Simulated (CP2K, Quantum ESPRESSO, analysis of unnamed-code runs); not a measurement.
**H_i (bond centre, by Cl) in LiCl (Fm-3m): how far do the levels depend on the basis and the functional? (CP2K)**

We place the charge-transition levels of H_i (bond centre, by Cl) in LiCl (Fm-3m) with atom-centred orbitals, then repeat the energies at other levels of method to see what holds. Model: a cell of 64 host atoms with 1 H put in.

Main program and level: CP2K 2026.2; CP2K Gaussian and plane waves DFT, PBEsol, SR-DZVP basis, GTH potentials; charged supercells in a uniform background, point-charge correction with alignment at far sites; the defect is named by its starting site, which the atom put in leaves on relaxing, at some charges or all; energies and band edges count from a defect-free reference that was run again at each level.

## Step 1: The starting structure

The cell holds 65 atoms: 32 Li, 32 Cl and 1 H. Its edges and angles: a = 10.168 Å, b = 10.168 Å, c = 10.168 Å, α = 90.0°, β = 90.0°, γ = 90.0°. It derives from LiCl (space group Fm-3m). Nearest the centre at fractional (0.250, 0.374, 0.500): H65 at 0.00 Å, Li12 at 1.27 Å, Cl31 at 1.28 Å, Cl16 at 2.84 Å, Cl46 at 2.84 Å, Cl8 at 2.85 Å, Li19 at 2.85 Å, Cl14 at 2.85 Å.

The host's dielectric constants go in as inputs: 3.07 for the electrons alone, 11.73 with the ions, from a response run on this crystal (DFPT, PBEsol, Quantum ESPRESSO) at that run's own cell.

The cell's shortest repeat is 10.2 Å.

The lattice is that of the generated start and is not relaxed at this level, so the cell is under some stress. The defect cells started from host positions that belonged to a slightly different cell and were relaxed from there (far atoms can keep part of that offset, which is not corrected); the defect-free reference was therefore run again, with its atoms relaxed in this cell from the symmetric sites after random displacements of about 0.02 Å, and all energies, band edges, site potentials and the largest displacements by state count from it. The distances above are those of the first positions.

## Step 2: Band edges

Levels are counted from the valence top, which comes from the defect-free supercell, zone centre alone; the energy of the host comes from the defect-free supercell at the defects' own k-points, so that the host's part of the sampling error cancels.

The reference run again (same program, basis, grids and k-point as the defect cells; input and log not shown here) gives a total energy of -19569.830 eV, 0.009 eV below the mismatched cell, a highest filled level at 0.682 eV and a lowest empty one at 6.890 eV on its own zero.

The gap at this level is 6.21 eV.

Test of the sampling: at the zone centre alone the host's energy lies 8 meV an atom above its value on a dense mesh of the primitive cell, both taken in plane waves, close enough for the relaxations.

## Step 3: Relaxing each charge state

Each state starts from the atoms near the defect displaced at random, so that no symmetry of the ideal site is imposed. An odd electron count needs spin polarisation, and the total moment is held fixed to keep the state apart from its neighbours in spin. Charge 0 is shown in full.

Input file defect.inp:

```
&GLOBAL
  PROJECT defect
  RUN_TYPE GEO_OPT
  PRINT_LEVEL LOW
&END GLOBAL
&FORCE_EVAL
  METHOD QS
  &DFT
    BASIS_SET_FILE_NAME BASIS_MOLOPT
    POTENTIAL_FILE_NAME GTH_POTENTIALS
    UKS T
    MULTIPLICITY 2
    &MGRID
      CUTOFF 500
      REL_CUTOFF 45
      NGRIDS 5
    &END MGRID
    &QS
      METHOD GPW
      EPS_DEFAULT 1.0E-10
      EXTRAPOLATION USE_PREV_P
    &END QS
    &SCF
      SCF_GUESS ATOMIC
      EPS_SCF 1.0E-5
      MAX_SCF 150
      ADDED_MOS 16 16
      CHOLESKY OFF
      EPS_EIGVAL 1.0E-7
      &DIAGONALIZATION ON
        ALGORITHM STANDARD
      &END DIAGONALIZATION
      &MIXING ON
        METHOD BROYDEN_MIXING
        ALPHA 0.2
        BETA 1.5
        NBUFFER 8
      &END MIXING
      &SMEAR ON
        METHOD FERMI_DIRAC
        ELECTRONIC_TEMPERATURE [K] 116.045
        FIXED_MAGNETIC_MOMENT 1
      &END SMEAR
    &END SCF
    &XC
      &XC_FUNCTIONAL
        &GGA_X_PBE_SOL
        &END GGA_X_PBE_SOL
        &GGA_C_PBE_SOL
        &END GGA_C_PBE_SOL
      &END XC_FUNCTIONAL
    &END XC
    &PRINT
      &KPOINTS ON
      &END KPOINTS
      &MULLIKEN ON
        &EACH
          QS_SCF 0
          GEO_OPT 0
          CELL_OPT 0
          MD 0
        &END EACH
        ADD_LAST NUMERIC
      &END MULLIKEN
      &MO ON
        ENERGIES T
        OCCUPATION_NUMBERS T
        &EACH
          QS_SCF 0
          GEO_OPT 0
          CELL_OPT 0
          MD 0
        &END EACH
        ADD_LAST NUMERIC
      &END MO
      &E_DENSITY_CUBE ON
        STRIDE 2 2 2
        &EACH
          QS_SCF 0
          GEO_OPT 0
          CELL_OPT 0
          MD 0
        &END EACH
        ADD_LAST NUMERIC
      &END E_DENSITY_CUBE
      &V_HARTREE_CUBE ON
        STRIDE 2 2 2
        &EACH
          QS_SCF 0
          GEO_OPT 0
          CELL_OPT 0
          MD 0
        &END EACH
        ADD_LAST NUMERIC
      &END V_HARTREE_CUBE
    &END PRINT
  &END DFT
  &SUBSYS
    &CELL
      A 10.1684892000 0.0000000000 0.0000000000
      B 0.0000000000 10.1684892000 0.0000000000
      C 0.0000000000 0.0000000000 10.1684892000
      PERIODIC XYZ
    &END CELL
    &COORD
      Li  -0.0102277375 -0.0077383156 -0.0096362375
      Li  0.0318598493 2.5438454475 2.5083997043
      Li  2.5356662625 -0.0068243156 2.5382977625
      Li  2.5421792625 2.5387946844 -0.0153952375
      Cl  -0.0121537375 -0.0048553156 2.5373367625
      Cl  -0.0056787375 2.5427736844 -0.0104212375
      Cl  2.5374242625 -0.0098263156 -0.0085922375
      Cl  2.5242488806 2.4949105198 2.5464341507
      Li  -0.0105817375 -0.0153183156 5.0886337625
      Li  -0.0330753712 2.5617796301 7.6689025990
      Li  2.5339572625 -0.0116773156 7.6322627625
      Li  2.5737060542 2.4933215295 5.0871202008
      Cl  -0.0108247375 -0.0087563156 7.6360807625
      Cl  -0.0168486886 2.5656349782 5.0506085502
      Cl  2.5433366904 -0.0384820004 5.0453512328
      Cl  2.5325158289 2.5278610252 7.5831577798
      Li  -0.0073087375 5.0904656844 -0.0063182375
      Li  -0.0128147375 7.6334016844 2.5387007625
      Li  2.5020861599 5.0671358792 2.5170567282
      Li  2.5405082625 7.6344466844 -0.0073902375
      Cl  0.0161456678 5.0618708242 2.5779781178
      Cl  -0.0066917375 7.6347656844 -0.0083462375
      Cl  2.5392412625 5.0904836844 -0.0083712375
      Cl  2.5401682625 7.6358136844 2.5401097625
      Li  0.0343427392 5.0957744220 5.0731558715
      Li  -0.0063627375 7.6328126844 7.6346417625
      Li  2.5804402794 5.0757335486 7.6709328192
      Li  2.5755680648 7.6244660065 5.1141067736
      Cl  0.0350918000 5.0851403189 7.6646095107
      Cl  -0.0082257375 7.6337836844 5.0853777625
      Cl  2.5268328719 5.0510436241 5.0547920657
      Cl  2.5394242625 7.6350326844 7.6357337625
      Li  5.0806142625 -0.0078313156 -0.0089772375
      Li  5.1368675676 2.5579512004 2.5517492622
      Li  7.6283982625 -0.0012783156 2.5379747625
      Li  7.6361452625 2.5456506844 -0.0117152375
      Cl  5.0864672625 -0.0059923156 2.5368717625
      Cl  5.0874382625 2.5416156844 -0.0140812375
      Cl  7.6330522625 -0.0075863156 -0.0106852375
      Cl  7.6341672625 2.5435446844 2.5371687625
      Li  5.0836542625 -0.0126103156 5.0860007625
      Li  5.0582863876 2.5657386436 7.6066131199
      Li  7.6275272625 -0.0091283156 7.6376177625
      Li  7.6470352625 2.5343456844 5.0854087625
      Cl  5.0835692625 -0.0109273156 7.6359517625
      Cl  5.0952246950 2.4861022742 5.0877430223
      Cl  7.6350942625 -0.0087613156 5.0861307625
      Cl  7.6388462625 2.5387186844 7.6349107625
      Li  5.0851152625 5.0924306844 -0.0041862375
      Li  5.0836222625 7.6359786844 2.5375637625
      Li  7.6356992625 5.0942986844 2.5416747625
      Li  7.6316322625 7.6414356844 -0.0068652375
      Cl  5.1159839204 5.0608034605 2.5111862251
      Cl  5.0857902625 7.6370236844 -0.0060942375
      Cl  7.6323872625 5.0941796844 -0.0055182375
      Cl  7.6351832625 7.6385236844 2.5382747625
      Li  5.0977993785 5.0784540838 5.1426859163
      Li  5.0858402625 7.6323866844 7.6344037625
      Li  7.6385542625 5.0882826844 7.6400667625
      Li  7.6336482625 7.6333366844 5.0828207625
      Cl  5.0987982445 5.0533479311 7.6743486783
      Cl  5.0850792625 7.6347866844 5.0876447625
      Cl  7.6381972625 5.0873366844 5.0902047625
      Cl  7.6350022625 7.6347256844 7.6331747625
      H   2.5910483273 3.7949313499 5.0990257678
    &END COORD
    &KIND Li
      BASIS_SET DZVP-MOLOPT-SR-GTH-q3
      POTENTIAL GTH-PBE-q3
    &END KIND
    &KIND Cl
      BASIS_SET DZVP-MOLOPT-SR-GTH-q7
      POTENTIAL GTH-PBE-q7
    &END KIND
    &KIND H
      BASIS_SET DZVP-MOLOPT-SR-GTH-q1
      POTENTIAL GTH-PBE-q1
    &END KIND
    &PRINT
      &ATOMIC_COORDINATES ON
      &END ATOMIC_COORDINATES
      &CELL ON
      &END CELL
    &END PRINT
  &END SUBSYS
  &PRINT
    &FORCES ON
    &END FORCES
  &END PRINT
&END FORCE_EVAL
&MOTION
  &GEO_OPT
    OPTIMIZER BFGS
    MAX_ITER 80
    MAX_FORCE [eV*angstrom^-1] 0.04
    RMS_FORCE [eV*angstrom^-1] 0.04
    MAX_DR 5.0E-2
    RMS_DR 3.0E-2
  &END GEO_OPT
  &PRINT
    &TRAJECTORY ON
    &END TRAJECTORY
    &CELL ON
    &END CELL
    &FORCES ON
    &END FORCES
    &RESTART OFF
    &END RESTART
    &RESTART_HISTORY OFF
    &END RESTART_HISTORY
  &END PRINT
&END MOTION
```

Run with:

```sh
$ OMP_NUM_THREADS=1 cp2k.psmp -i defect.inp -o defect.out
```

Numbers of over 12 decimals in the logs are rounded to 6 here.

Output:

```text
CP2K| version string:                                       CP2K version 2026.2
 CP2K| Input file name                                                defect.inp

[...]
GLOBAL| Basis set file name                                        BASIS_MOLOPT
 GLOBAL| Potential file name                                      GTH_POTENTIALS
[...]
GLOBAL| Project name                                                     defect
 GLOBAL| Run type                                                        GEO_OPT
[...]
GLOBAL| Total number of message passing processes                             1
 GLOBAL| Number of threads for this process                                    1
[...]
CELL| Volume [angstrom^3]:                                          1051.403201
 CELL| Vector a [angstrom]:      10.168     0.000     0.000   |a| =    10.168489
 CELL| Vector b [angstrom]:       0.000    10.168     0.000   |b| =    10.168489
 CELL| Vector c [angstrom]:       0.000     0.000    10.168   |c| =    10.168489
 CELL| Angle (b,c), alpha [degree]:                                    90.000000
 CELL| Angle (a,c), beta  [degree]:                                    90.000000
 CELL| Angle (a,b), gamma [degree]:                                    90.000000
 CELL| Numerically orthorhombic:                                             YES
 CELL| Periodicity                                                           XYZ

[...]
TOTAL NUMBERS AND MAXIMUM NUMBERS

  Total number of            - Atomic kinds:                                   3
                             - Atoms:                                         65
                             - Shell sets:                                    65
                             - Shells:                                       291
                             - Primitive Cartesian functions:                293
                             - Cartesian basis functions:                    645
                             - Spherical basis functions:                    613

  Maximum angular momentum of- Orbital basis functions:                        2
                             - Local part of the GTH pseudopotential:          6
                             - Non-local part of the GTH pseudopotential:      2

 MODULE QUICKSTEP: ATOMIC COORDINATES IN ANGSTROM

   Atom Kind Element         X             Y             Z       Z(eff)     Mass
[... as in the input ...]

 SCF PARAMETERS         Density guess:                                    ATOMIC
                        --------------------------------------------------------
                        max_scf:                                             150
                        max_scf_history:                                       0
                        max_diis:                                              4
                        --------------------------------------------------------
                        eps_scf:                                        1.00E-05
                        eps_scf_history:                                0.00E+00
                        eps_diis:                                       1.00E-01
                        eps_eigval:                                     1.00E-07
                        --------------------------------------------------------
                        level_shift [a.u.]:                             0.000000
                        added MOs                                        16   16
                        --------------------------------------------------------
                        Mixing method:                            BROYDEN_MIXING
                                                charge density mixing in g-space
                        --------------------------------------------------------
                        Smear method:                                FERMI_DIRAC
                        Electronic temperature [K]:                        116.0
                        Electronic temperature [a.u.]:                  3.67E-04
                        Accuracy threshold:                             1.00E-10
                        Fixed magnetic moment set to:                        1.0
                        --------------------------------------------------------
                        No outer SCF

 BFGS| Use rational function optimization for step estimation:                NO
 BFGS| Use model Hessian for initial guess:                                  YES
 BFGS| Restart Hessian:                                                       NO
 BFGS| Trust radius:                                                       0.472

[...]
***                     STARTING GEOMETRY OPTIMIZATION                      ***
 ***                                   BFGS                                  ***
[...]
Extrapolation method: initial_guess

 Spin 1

 Number of electrons:                                                        161
 Number of occupied orbitals:                                                161
 Number of molecular orbitals:                                               177

 Spin 2

 Number of electrons:                                                        160
 Number of occupied orbitals:                                                160
[...]
***                    GEOMETRY OPTIMIZATION COMPLETED                      ***
[...]
write_final_structure: Optimization converged, writing XYZ file gladly:
  defect-FINAL-1_8.xyz

 write_final_structure: Optimization converged, writing CIF file gladly:
  defect-FINAL-1_8.cif

 write_final_structure: Done!

                    Reevaluating energy at the minimum

 Extrapolation method: previous_p

 Spin 1

 Number of electrons:                                                        161
 Number of occupied orbitals:                                                161
 Number of molecular orbitals:                                               177

 Spin 2

 Number of electrons:                                                        160
 Number of occupied orbitals:                                                160
 Number of molecular orbitals:                                               176

 Number of orbital functions:                                                613
 Number of independent orbital functions:                                    613

 SCF WAVEFUNCTION OPTIMIZATION

  Step     Update method    Convergence         Total energy    Change
  ------------------------------------------------------------------------------
     1 Broy./Diag. 0.20E+00     0.00003947      -719.6323160329 -7.20E+02
     2 Broy./Diag. 0.20E+00     0.00000144      -719.6322288682  8.72E-05

  *** SCF run converged in     2 steps ***

  Electronic density on regular grids:       -320.9999999997        0.0000000003
  Core density on regular grids:              320.9999999636       -0.0000000364
  Total charge density on r-space grids:       -0.0000000362
  Total charge density g-space grids:          -0.0000000362

  Overlap energy of the core charge distribution:               1.226e-11
  Self energy of the core charge distribution:              -1283.359294
  Core Hamiltonian energy:                                    259.929737
  Hartree energy:                                             454.808571
  Exchange-correlation energy:                               -151.011244
  Electronic entropic energy:                                  -0.000000
  Fermi energy:                                                 0.210948

  Total energy:                                              -719.632229
  Total energy (extrapolated to T->0):                       -719.632229

 MO| ALPHA EIGENVALUES AND OCCUPATION NUMBERS
 MO|
 MO|  Index      Eigenvalue [a.u.]        Eigenvalue [eV]             Occupation
 [... lower levels ...]
 MO|    152               0.015520               0.422307               1.000000
 MO|    153               0.015583               0.424047               1.000000
 MO|    154               0.015800               0.429940               1.000000
 MO|    155               0.015822               0.430546               1.000000
 MO|    156               0.016577               0.451084               1.000000
 MO|    157               0.017221               0.468597               1.000000
 MO|    158               0.024520               0.667220               1.000000
 MO|    159               0.025573               0.695869               1.000000
 MO|    160               0.025577               0.695984               1.000000
 MO|    161               0.119649               3.255816               1.000000
[...]
MO| Sum:                                                             161.000000
 MO| E(Fermi):            0.244639 a.u.          6.656965 eV
 MO| Band gap:            0.136707 a.u.          3.719996 eV

 MO| BETA EIGENVALUES AND OCCUPATION NUMBERS
 MO|
 MO|  Index      Eigenvalue [a.u.]        Eigenvalue [eV]             Occupation
 [... lower levels ...]
[...]
MO|    172               0.333412               9.072589               0.000000
 MO|    173               0.334260               9.095667               0.000000
 MO|    174               0.334334               9.097694               0.000000
 MO|    175               0.334504               9.102308               0.000000
 MO|    176               0.334529               9.103008               0.000000
 MO| Sum:                                                             160.000000
 MO| E(Fermi):            0.177258 a.u.          4.823432 eV
 MO| Band gap:            0.163126 a.u.          4.438883 eV

  Integrated spin density:                                          1.0000000000
  Integrated absolute spin density:                                 1.0315129407

 The sum of alpha and beta density is written in Cube    file format to the file:

 defect-ELECTRON_DENSITY-1_8.cube

 The spin density is written in Cube    file format to the file:

 defect-SPIN_DENSITY-1_8.cube

 !-----------------------------------------------------------------------------!
                     Mulliken Population Analysis

 #  Atom  Element  Kind  Atomic population (alpha,beta) Net charge  Spin moment
       1     Li       1         1.277379     1.271696     0.450926     0.005683
       2     Li       1         1.262557     1.279880     0.457562    -0.017323
       3     Li       1         1.272350     1.283181     0.444470    -0.010831
       4     Li       1         1.281631     1.278685     0.439685     0.002946
       5     Cl       2         3.723462     3.723507    -0.446969    -0.000044
       6     Cl       2         3.724353     3.724160    -0.448513     0.000193
       7     Cl       2         3.722290     3.722305    -0.444595    -0.000016
       8     Cl       2         3.723616     3.712171    -0.435787     0.011446
       9     Li       1         1.272778     1.282964     0.444257    -0.010186
      10     Li       1         1.262657     1.279656     0.457687    -0.016998
[...]
61     Cl       2         3.726368     3.726429    -0.452797    -0.000061
      62     Cl       2         3.721887     3.721304    -0.443191     0.000583
      63     Cl       2         3.724484     3.724501    -0.448984    -0.000017
      64     Cl       2         3.723905     3.723915    -0.447819    -0.000010
      65     H        3         0.706284     0.184433     0.109283     0.521851
 # Total charge and spin      161.000000   160.000000    -0.000000     1.000000

 !-----------------------------------------------------------------------------!

 ENERGY| Total FORCE_EVAL ( QS ) energy [hartree]           -719.632229
```

Elapsed: 42 min, on 1 thread of Arm Neoverse V2, shared host; peak memory 3.3 GiB.

The trajectory file begins after the first move, so step 0 below is not the start; the moves count from the displaced start. The last entry is the final structure solved once more.

[end of part 1 of 3]

[Logs are printed without paths, hosts, clocks, repeated set-up lines and the standing remarks that a program may print on its own settings, such as how far it seeks lower states.]

[Hosts, paths, dates, database ids (printed as entryN), source tags and the programs' standing remarks are cut or masked in the printed files.]

[For some hosts the program warned that the k-mesh of the response run may be too coarse for force constants and the static dielectric constant; such warnings are not shown here.]

[Charge tables in the logs are Mulliken or Hirshfeld populations, whose sizes and signs can differ; where basis functions stand at a vacancy, SIESTA counts their charge against the missing atom's valence.]

[In relaxation paths of CP2K, step 0 can be the structure after the first move, since the trajectory file begins there, and the last row can be the final structure solved once more.]

[This study's Quantum ESPRESSO runs used version 7.5.]
